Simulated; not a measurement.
# A GaN/AlN heterostructure: alignment and tunnelling

Is the second crystal in GaN/AlN a barrier for electrons, for holes, or both? The lead is GaN wurtzite(0001) and the layer set into it AlN wurtzite(0001), on a common net of side 3.22 Å (+0.0 % and +2.9 % against typed lattice constants near PBE's). Layer spacings come from each crystal relaxed along the normal on that net, and the joins take bond lengths estimated from both crystals. The first steps treat the bulk crystals alone.

Calculated with an electronic-structure code; PBE DFT, plane waves, PAW files, in the first sound run; inputs show where later runs differ.

**What experiment says.**

“Vacancy defect in bulk and at (10overline10) surface of GaN: A combined first-principles theoretical and experimental analysis” (2017, arxiv:1710.05670) quotes from earlier work for GaN, wurtzite (bulk w-GaN, literature): lattice constant a (a, Expt. column of Table I) 3.189 Å; lattice constant c (c, Expt. column of Table I) 5.186 Å.

## 1. Starting point

It takes space group P6_3mc (No. 186, hexagonal). Conventional cell: a = 3.220 Å, b = 3.220 Å, c = 5.240 Å, α = 90.00°, β = 90.00°, γ = 120.00°. Nearest to Ga lie 4 N at 1.97 to 1.98 Å. Nearest to N lie 4 Ga at 1.97 to 1.98 Å. Farther neighbours and most contacts between anions are not listed.

## 2. Relaxing along the normal, strain 0, crystal GaN wurtzite(0001)

The crystal is held to the common net and relaxed along the normal.

Contents of input.yaml:

```yaml
crystal:
  lattice:
    - [3.22, 0.0, 0.0]
    - [-1.61, 2.7886018002, 0.0]
    - [0.0, 0.0, 5.24]
  atoms:
    - { symbol: Ga, position: [0.3333333333, 0.6666666667, 0.0] }
    - { symbol: "N", position: [0.3333333333, 0.6666666667, 0.377] }
    - { symbol: Ga, position: [0.6666666667, 0.3333333333, 0.5] }
    - { symbol: "N", position: [0.6666666667, 0.3333333333, 0.877] }
kpoints:
  mp_grid: { grid: [8, 8, 4] }
scf:
  occupations: { method: fixed }
  max_iter: 120
hamiltonian:
  xc: pbe
output: {}
relax:
  f_tol: 0.01
  max_steps: 40
  cell: { fix: [a, b, angles] }
```

Run with:

```console
> dft run input.yaml --threads 4 --pin off --max-ram 16384MiB --backend cpu --events-out ev --progress --plain --runs-dir out
```

Numbers of over 12 decimals in the logs are rounded to 6 here.

What it wrote:

```text
Engine: dft, aarch64-unknown-linux-gnu
Pseudopotentials: kind: paw
Pseudopotential: Ga, paw, valence charge 13, recommended cutoff 420 eV (normal), Ga.paw
Pseudopotential: N, paw, valence charge 5, recommended cutoff 420 eV (normal), N.paw
Functional definition: PBE
  parameter kappa = 0.804
  parameter beta = 0.066725
  exchange = pbe_x(kappa = kappa, mu = beta*pi^2/3)
  correlation = pbe_c(beta = beta)
Crystal: 4 atoms, lattice volume = 47.052 Å³
Basis set: ecut = 420 eV, 941 PW (Γ), exchange–correlation on 48×48×72 points (8 copies of the dense FFT grid, shifted against one another)
Bands: 22, of which v1, the nominal top of the filled ones, is band 18 counted from 1 (17 counted from 0)
Symmetry: 12 space group operations
Space group: P63mc (ITA 186), of the structure as read, at distance tolerance 3.6e-5 Å
k-points: 30 of 256 (time reversal used)
Non-local potential: Ga, projectors of the file, l = 0: 2, l = 1: 2, l = 2: 3, l = 3: 1
Non-local potential: N, projectors of the file, l = 0: 2, l = 1: 2, l = 2: 1
PAW form: soft (Blöchl's): semilocal exchange-correlation on the pseudo side does not see the compensation charge
PAW one-centre angular grid: Ga, 590 points (default); XC on 64 Gauss nodes
PAW one-centre angular grid: N, 110 points (default); XC on 64 Gauss nodes
Initial density: superposition of atomic densities (neutral atoms: chi_scale 0, normalization atom), corrected by the library's trained network
Initial wavefunctions: pseudopotential atomic-orbital guess
Functional: x = pbe(κ = 0.804, μ = 0.219515), c = pbe(β = 0.066725)
SCF iter   1: F=—  HF=-8335.836148 eV  |F-HF|=—  |Δ(HF+E_count)|=         —  Δρ=8.64e-4  dr2=2.34e-4  ethr=1.77e-3  ⟨swp⟩=4.1  Hψ=2306  notcnv=0  defer=19
preconditioner: auto → Resta (q_TF=auto, 2.609 Å⁻¹)  ε∞=4.9  [insulator: Δε(μ)=1.705 eV  Ē_g=16.376 eV  n_scr=22 (ndim 8)  ℏωp=32.5 eV  f_vac=0.011  ε∞_Penn≈4.9]
SCF iter   2: F=—  HF=-8335.836661 eV  |F-HF|=—  |Δ(HF+E_count)|=   5.12e-4  Δρ=3.93e-4  dr2=2.96e-5  ethr=6.50e-7  ⟨swp⟩=2.1  Hψ=1503  notcnv=0  defer=60
SCF iter   3: F=—  HF=-8335.836773 eV  |F-HF|=—  |Δ(HF+E_count)|=   1.12e-4  Δρ=1.90e-4  dr2=7.98e-6  ethr=8.22e-8  ⟨swp⟩=2.0  Hψ=1155  notcnv=0  defer=12
SCF iter   4: F=—  HF=-8335.836803 eV  |F-HF|=—  |Δ(HF+E_count)|=   3.00e-5  Δρ=6.06e-5  dr2=1.31e-6  ethr=2.22e-8  ⟨swp⟩=2.0  Hψ=1178  notcnv=0  defer=58
SCF iter   5: F=—  HF=-8335.836806 eV  |F-HF|=—  |Δ(HF+E_count)|=   3.18e-6  Δρ=2.07e-5  dr2=1.11e-7  ethr=3.64e-9  ⟨swp⟩=2.0  Hψ=1198  notcnv=0  defer=59
SCF iter   6: F=-8335.836806 eV  HF=-8335.836806 eV  |F-HF|=2.30e-9  |Δ(HF+E_count)|=   2.87e-7  Δρ=4.98e-6  dr2=9.75e-9  ethr=2.78e-10  ⟨swp⟩=4.0  Hψ=2327  notcnv=0
SCF 1 converged in 6 iterations: F = -8335.836806 eV  dr2 = 9.75e-9
  greatest PAW one-centre occupation: 0.995 electrons in one spin orbital (limit 2), on the Ga atom at site 2 (counted from 0), in its partial waves of l = 2
relax step   1: F+E_penalty+E_count = -8335.83680639 eV  Δ(F+E_penalty+E_count) = +0.000e0 eV  max|allowed force component| = 5.794e-3 eV/Å  Δτ_max = 0.0000 Å  P = -0.077 GPa  Ω = 47.052 Å³  fix = [a, b, alpha, beta, gamma]  reactions: a -0.157, b -0.157 GPa  (6 SCF iters, dr2 threshold 1.00e-7 eV, accepted)
Crystal: 4 atoms, lattice volume = 47.064 Å³
Initial density: handed on by an earlier stage of this run
Initial wavefunctions: those handed on with the density
iter 1 solved again at ethr=4.86e-9 eV; its pass at ethr=3.10e-3 eV (dr2=1.75e-6 eV) is discarded
SCF iter   1: F=—  HF=-8335.836771 eV  |F-HF|=—  |Δ(HF+E_count)|=         —  Δρ=7.34e-5  dr2=1.80e-6  ethr=4.86e-9  ⟨swp⟩=2.1  Hψ=2983  notcnv=0
automatic band count: iteration 1 solves 21 bands in place of 22: the levels show a gap, and the empty bands left out lie too high to hold charge; the band table lists the bands solved (type scf.n_extra_bands for more)
preconditioner: auto → Resta (q_TF=auto, 2.609 Å⁻¹)  ε∞=5.2  [insulator: Δε(μ)=1.709 eV  Ē_g=15.878 eV  n_scr=22 (ndim 8)  ℏωp=32.5 eV  f_vac=0.012  ε∞_Penn≈5.2]
SCF iter   2: F=—  HF=-8335.836775 eV  |F-HF|=—  |Δ(HF+E_count)|=   3.50e-6  Δρ=2.97e-5  dr2=2.07e-7  ethr=4.86e-9  ⟨swp⟩=2.0  Hψ=807  notcnv=0
SCF iter   3: F=—  HF=-8335.836775 eV  |F-HF|=—  |Δ(HF+E_count)|=   2.23e-8  Δρ=1.16e-5  dr2=4.57e-8  ethr=5.74e-10  ⟨swp⟩=1.5  Hψ=826  notcnv=0
SCF iter   4: F=-8335.836775 eV  HF=-8335.836775 eV  |F-HF|=2.89e-9  |Δ(HF+E_count)|=   2.86e-9  Δρ=2.73e-6  dr2=3.32e-9  ethr=4.60e-11  ⟨swp⟩=4.0  Hψ=2361  notcnv=0
SCF 2 converged in 4 iterations: F = -8335.836775 eV  dr2 = 3.32e-9
relax step   2: F+E_penalty+E_count = -8335.83677480 eV  Δ(F+E_penalty+E_count) = +3.160e-5 eV  max|allowed force component| = 3.551e-3 eV/Å  Δτ_max = 0.0002 Å  P = -0.124 GPa  Ω = 47.064 Å³  energy of the carried Pulay correction = -3.861e-5 eV  fix = [a, b, alpha, beta, gamma]  reactions: a -0.185, b -0.185 GPa  (4 SCF iters, dr2 threshold 1.65e-8 eV, accepted)
Initial wavefunctions: pseudopotential atomic-orbital guess (no wavefunctions were taken with the density)
iter 1 solved again at ethr=2.15e-8 eV; its pass at ethr=3.10e-3 eV (dr2=7.75e-6 eV) is discarded
SCF iter   1: F=—  HF=-8335.836778 eV  |F-HF|=—  |Δ(HF+E_count)|=         —  Δρ=3.21e-6  dr2=3.29e-9  ethr=2.15e-8  ⟨swp⟩=3.1  Hψ=4310  notcnv=0  defer=60
preconditioner: auto → Resta (q_TF=auto, 2.609 Å⁻¹)  ε∞=4.9  [insulator: Δε(μ)=1.709 eV  Ē_g=16.378 eV  n_scr=22 (ndim 8)  ℏωp=32.5 eV  f_vac=0.012  ε∞_Penn≈4.9]
SCF iter   2: F=—  HF=-8335.836784 eV  |F-HF|=—  |Δ(HF+E_count)|=   6.74e-6  Δρ=1.76e-6  dr2=1.16e-9  ethr=9.13e-12  ⟨swp⟩=2.2  Hψ=1210  notcnv=0  defer=7
SCF iter   3: F=—  HF=-8335.836784 eV  |F-HF|=—  |Δ(HF+E_count)|=   2.47e-9  Δρ=1.03e-6  dr2=4.93e-10  ethr=3.22e-12  ⟨swp⟩=2.0  Hψ=1123  notcnv=0  defer=7
SCF iter   4: F=-8335.836784 eV  HF=-8335.836784 eV  |F-HF|=5.82e-11  |Δ(HF+E_count)|=  9.59e-10  Δρ=2.69e-7  dr2=1.35e-11  ethr=1.00e-12  ⟨swp⟩=3.0  Hψ=2679  notcnv=0
SCF 3 converged in 4 iterations: F = -8335.836784 eV  dr2 = 1.35e-11
relax step   3: F+E_penalty+E_count = -8335.83678427 eV  Δ(F+E_penalty+E_count) = -9.474e-6 eV  max|allowed force component| = 3.572e-3 eV/Å  Δτ_max = 0.0000 Å  P = -0.123 GPa  Ω = 47.064 Å³  fix = [a, b, alpha, beta, gamma]  reactions: a -0.184, b -0.184 GPa  stress off target by 5.48e-4 GPa on what of the cell is left free  SCF on the basis re-selected at this cell (its energy is not comparable with the rows above)  (4 SCF iters)
basis re-selected at this cell: Δ(F+E_penalty+E_count) = -9.474e-6 eV, ΔP = +0.001 GPa vs the last step (what re-selecting the basis moved, of the pressure what is left beyond the Pulay correction that the steps carried, after the strain that the cell walked since its last selection, with what the two solves' SCF thresholds leave and, on support functions, any second-order correction that the steps lacked; it is no m [...]
SCF converged after 4 iterations
Free energy (F): -8335.836784 eV
Harris-Foulkes:  -8335.836784 eV  (|F-HF|=5.82e-11)
Internal energy: -8335.836784 eV  (E = F + TS)
E sigma→0 (E₀):  -8335.836784 eV
Fermi energy:    9.249595 eV
--- Per-component energies (eV) ---
  E_band       = -24.407460
  E_kinetic    = 492.134608
  E_local      = -3950.774927  (includes V_loc(G=0)·N_el)
  E_nonlocal   = 948.671159
  E_hartree    = 1814.076355
  E_xc         = -256.781453
  E_vxc        = -267.197016  (∫ρ·V_xc dr)
  E_paw        = -4240.966249  (= ΣΔE_a)
  E_vpaw       = -875.394189  (= ΣTr[D̂ρ^β])
  E_aug_tail   = 0.000158  (compensation charges beyond the density's cutoff)
  E_ewald      = -3142.196435
  E_smearing   = -0.000000  (= −TS)
  E_closure    = 0.000000  (closes the sum)
  Σ components = -8335.836784   (vs F -8335.836784, Δ=0.00e0)
--- Forces (eV/Å), atoms counted from 1 ---
  atom   1  Ga     0.00000000    -0.00000000     0.00357302
  atom   2  N     -0.00000000    -0.00000000    -0.00357026
  atom   3  Ga    -0.00000000     0.00000000     0.00357302
  atom   4  N      0.00000000     0.00000000    -0.00357026
  max |Σ_I F_I| component: 5.52e-6 eV/Å
--- Stress (GPa, compression-positive) ---
       -0.183889      -0.000000       0.000000
       -0.000000      -0.183889       0.000000
        0.000000      -0.000000      -0.000548
  P = ⅓ Tr σ = -0.1228 GPa (-1.228 kbar)
--- Relaxed structure (2 steps of the walk, 2 accepted, 1 SCFs on fresh bases) ---
  F+E_penalty+E_count = -8335.83678427 eV   max|allowed force component| = 3.572e-3 eV/Å   (the final SCF, on the basis selected at the relaxed cell)
  cell:  # Å, volume = 47.0640 Å³
    - [3.220000, 0, 0]
    - [-1.610000, 2.788602, 0]
    - [0, 0, 5.241386]
  atoms:
    - { symbol: Ga, position: [0.333333, 0.666667, 3.997305221662624e-5] }
    - { symbol: N, position: [0.333333, 0.666667, 0.376960] }
    - { symbol: Ga, position: [0.666667, 0.333333, 0.500040] }
    - { symbol: N, position: [0.666667, 0.333333, 0.876960] }
```

Wall time 2 s (4 threads of Arm Neoverse V1, shared host); peak memory 0.36 GiB.

Little changed from the start: no atom moved by 0.005 Å and no cell edge by 0.1 %.

This step gave:

| Item | Value |
| --- | --- |
| free energy | -8335.8368 eV |
| Fermi energy | 9.250 eV |
| pressure | -0.1228 GPa |

## 3. Band edges, strain 0, crystal GaN wurtzite(0001)

The band edges of this cell are searched, off the mesh as well.

Contents of input.yaml:

```yaml
crystal:
  lattice:
    - [3.22, 0.0, 0.0]
    - [-1.61, 2.7886018002, 0.0]
    - [0.0, 0.0, 5.2413860988]
  atoms:
    - { symbol: Ga, position: [0.3333333333, 0.6666666667, 3.99731e-05] }
    - { symbol: "N", position: [0.3333333333, 0.6666666667, 0.3769600269] }
    - { symbol: Ga, position: [0.6666666667, 0.3333333333, 0.5000399731] }
    - { symbol: "N", position: [0.6666666667, 0.3333333333, 0.8769600269] }
kpoints:
  mp_grid: { grid: [12, 12, 6] }
  band_path: { path: [VBM, CBM], npoints: 24 }
scf:
  occupations: { method: fixed }
  max_iter: 120
hamiltonian:
  xc: pbe
output:
  eigenvalues: true
checkpoint:
  write: GaN.run
  compress: false
  write_wavefunctions: false
```

What it wrote:

```text
[...]
Crystal: 4 atoms, lattice volume = 47.064 Å³
Basis set: ecut = 420 eV, 941 PW (Γ)
Bands: 22, of which v1, the nominal top of the filled ones, is band 18 counted from 1 (17 counted from 0)
Symmetry: 12 space group operations
[...]
k-points: 76 of 864 (time reversal used)
[...]
SCF iter   1: F=—  HF=-8335.836817 eV  |F-HF|=—  |Δ(HF+E_count)|=         —  Δρ=8.81e-4  dr2=2.52e-4  ethr=1.77e-3  ⟨swp⟩=4.2  Hψ=5851  notcnv=0  defer=60
[...]
SCF iter   6: F=-8335.837518 eV  HF=-8335.837518 eV  |F-HF|=3.36e-9  |Δ(HF+E_count)|=   2.90e-7  Δρ=4.45e-6  dr2=7.91e-9  ethr=2.78e-10  ⟨swp⟩=4.3  Hψ=5414  notcnv=0
SCF 1 converged in 6 iterations: F = -8335.837518 eV  dr2 = 7.91e-9
[...]
NSCF: frozen V_eff on 28 k-points
[...]
SCF converged after 6 iterations
Free energy (F): -8335.837518 eV
[...]
Internal energy: -8335.837518 eV  (E = F + TS)
E sigma→0 (E₀):  -8335.837518 eV
Fermi energy:    9.249139 eV
[...]
--- Band table (eV; the first three rows and the last of 76) ---
  k-point 0: bands = [... 14 lower, 8.2523, 9.2188, 9.2491, 9.2491, 10.9583, 13.3046, 18.2743, 18.9761]
  k-point 1: bands = [... 14 lower, 8.3160, 8.3916, 9.1796, 9.1796, 11.6648, 13.3595, 18.0834, 19.0102]
  k-point 2: bands = [... 14 lower, 8.4921, 8.4921, 8.9910, 8.9910, 12.6582, 13.4484, 17.6896, 18.1220]
  k-point 75: bands = [... 14 lower, 5.2170, 5.2170, 7.8375, 7.8375, 15.4804, 15.4804, 16.5028, 16.5028]
```

It took 3.2 s on 4 threads; peak memory 0.39 GiB; 12 s of CPU time.

The column dr2 measures how far the density is from self-consistency, as an energy; F and HF (Harris–Foulkes) agree once it is small.

Numbers from this step:

```yaml
free_energy: -8335.8375 eV
fermi_energy: 9.249 eV
gap_on_the_k_mesh: 1.709 eV
gap_on_path: 1.709 eV, by band count; negative where bands overlap
edge_places_on_path: 0, 0 1/A along the path
```

Levels at VBM (eV): -6.85, -1.00, -1.00, -0.03, 0.00, 0.00, 1.71, 4.06.

The searched edges give 1.71 eV, as on the mesh.

[end of part 1 of 4]

[Logs are printed without paths, hosts, clocks, repeated set-up lines and the standing remarks that a program may print on its own settings, such as how far it seeks lower states.]

[Hosts, paths, dates, database ids (printed as entryN), source tags and the programs' standing remarks are cut or masked in the printed files.]
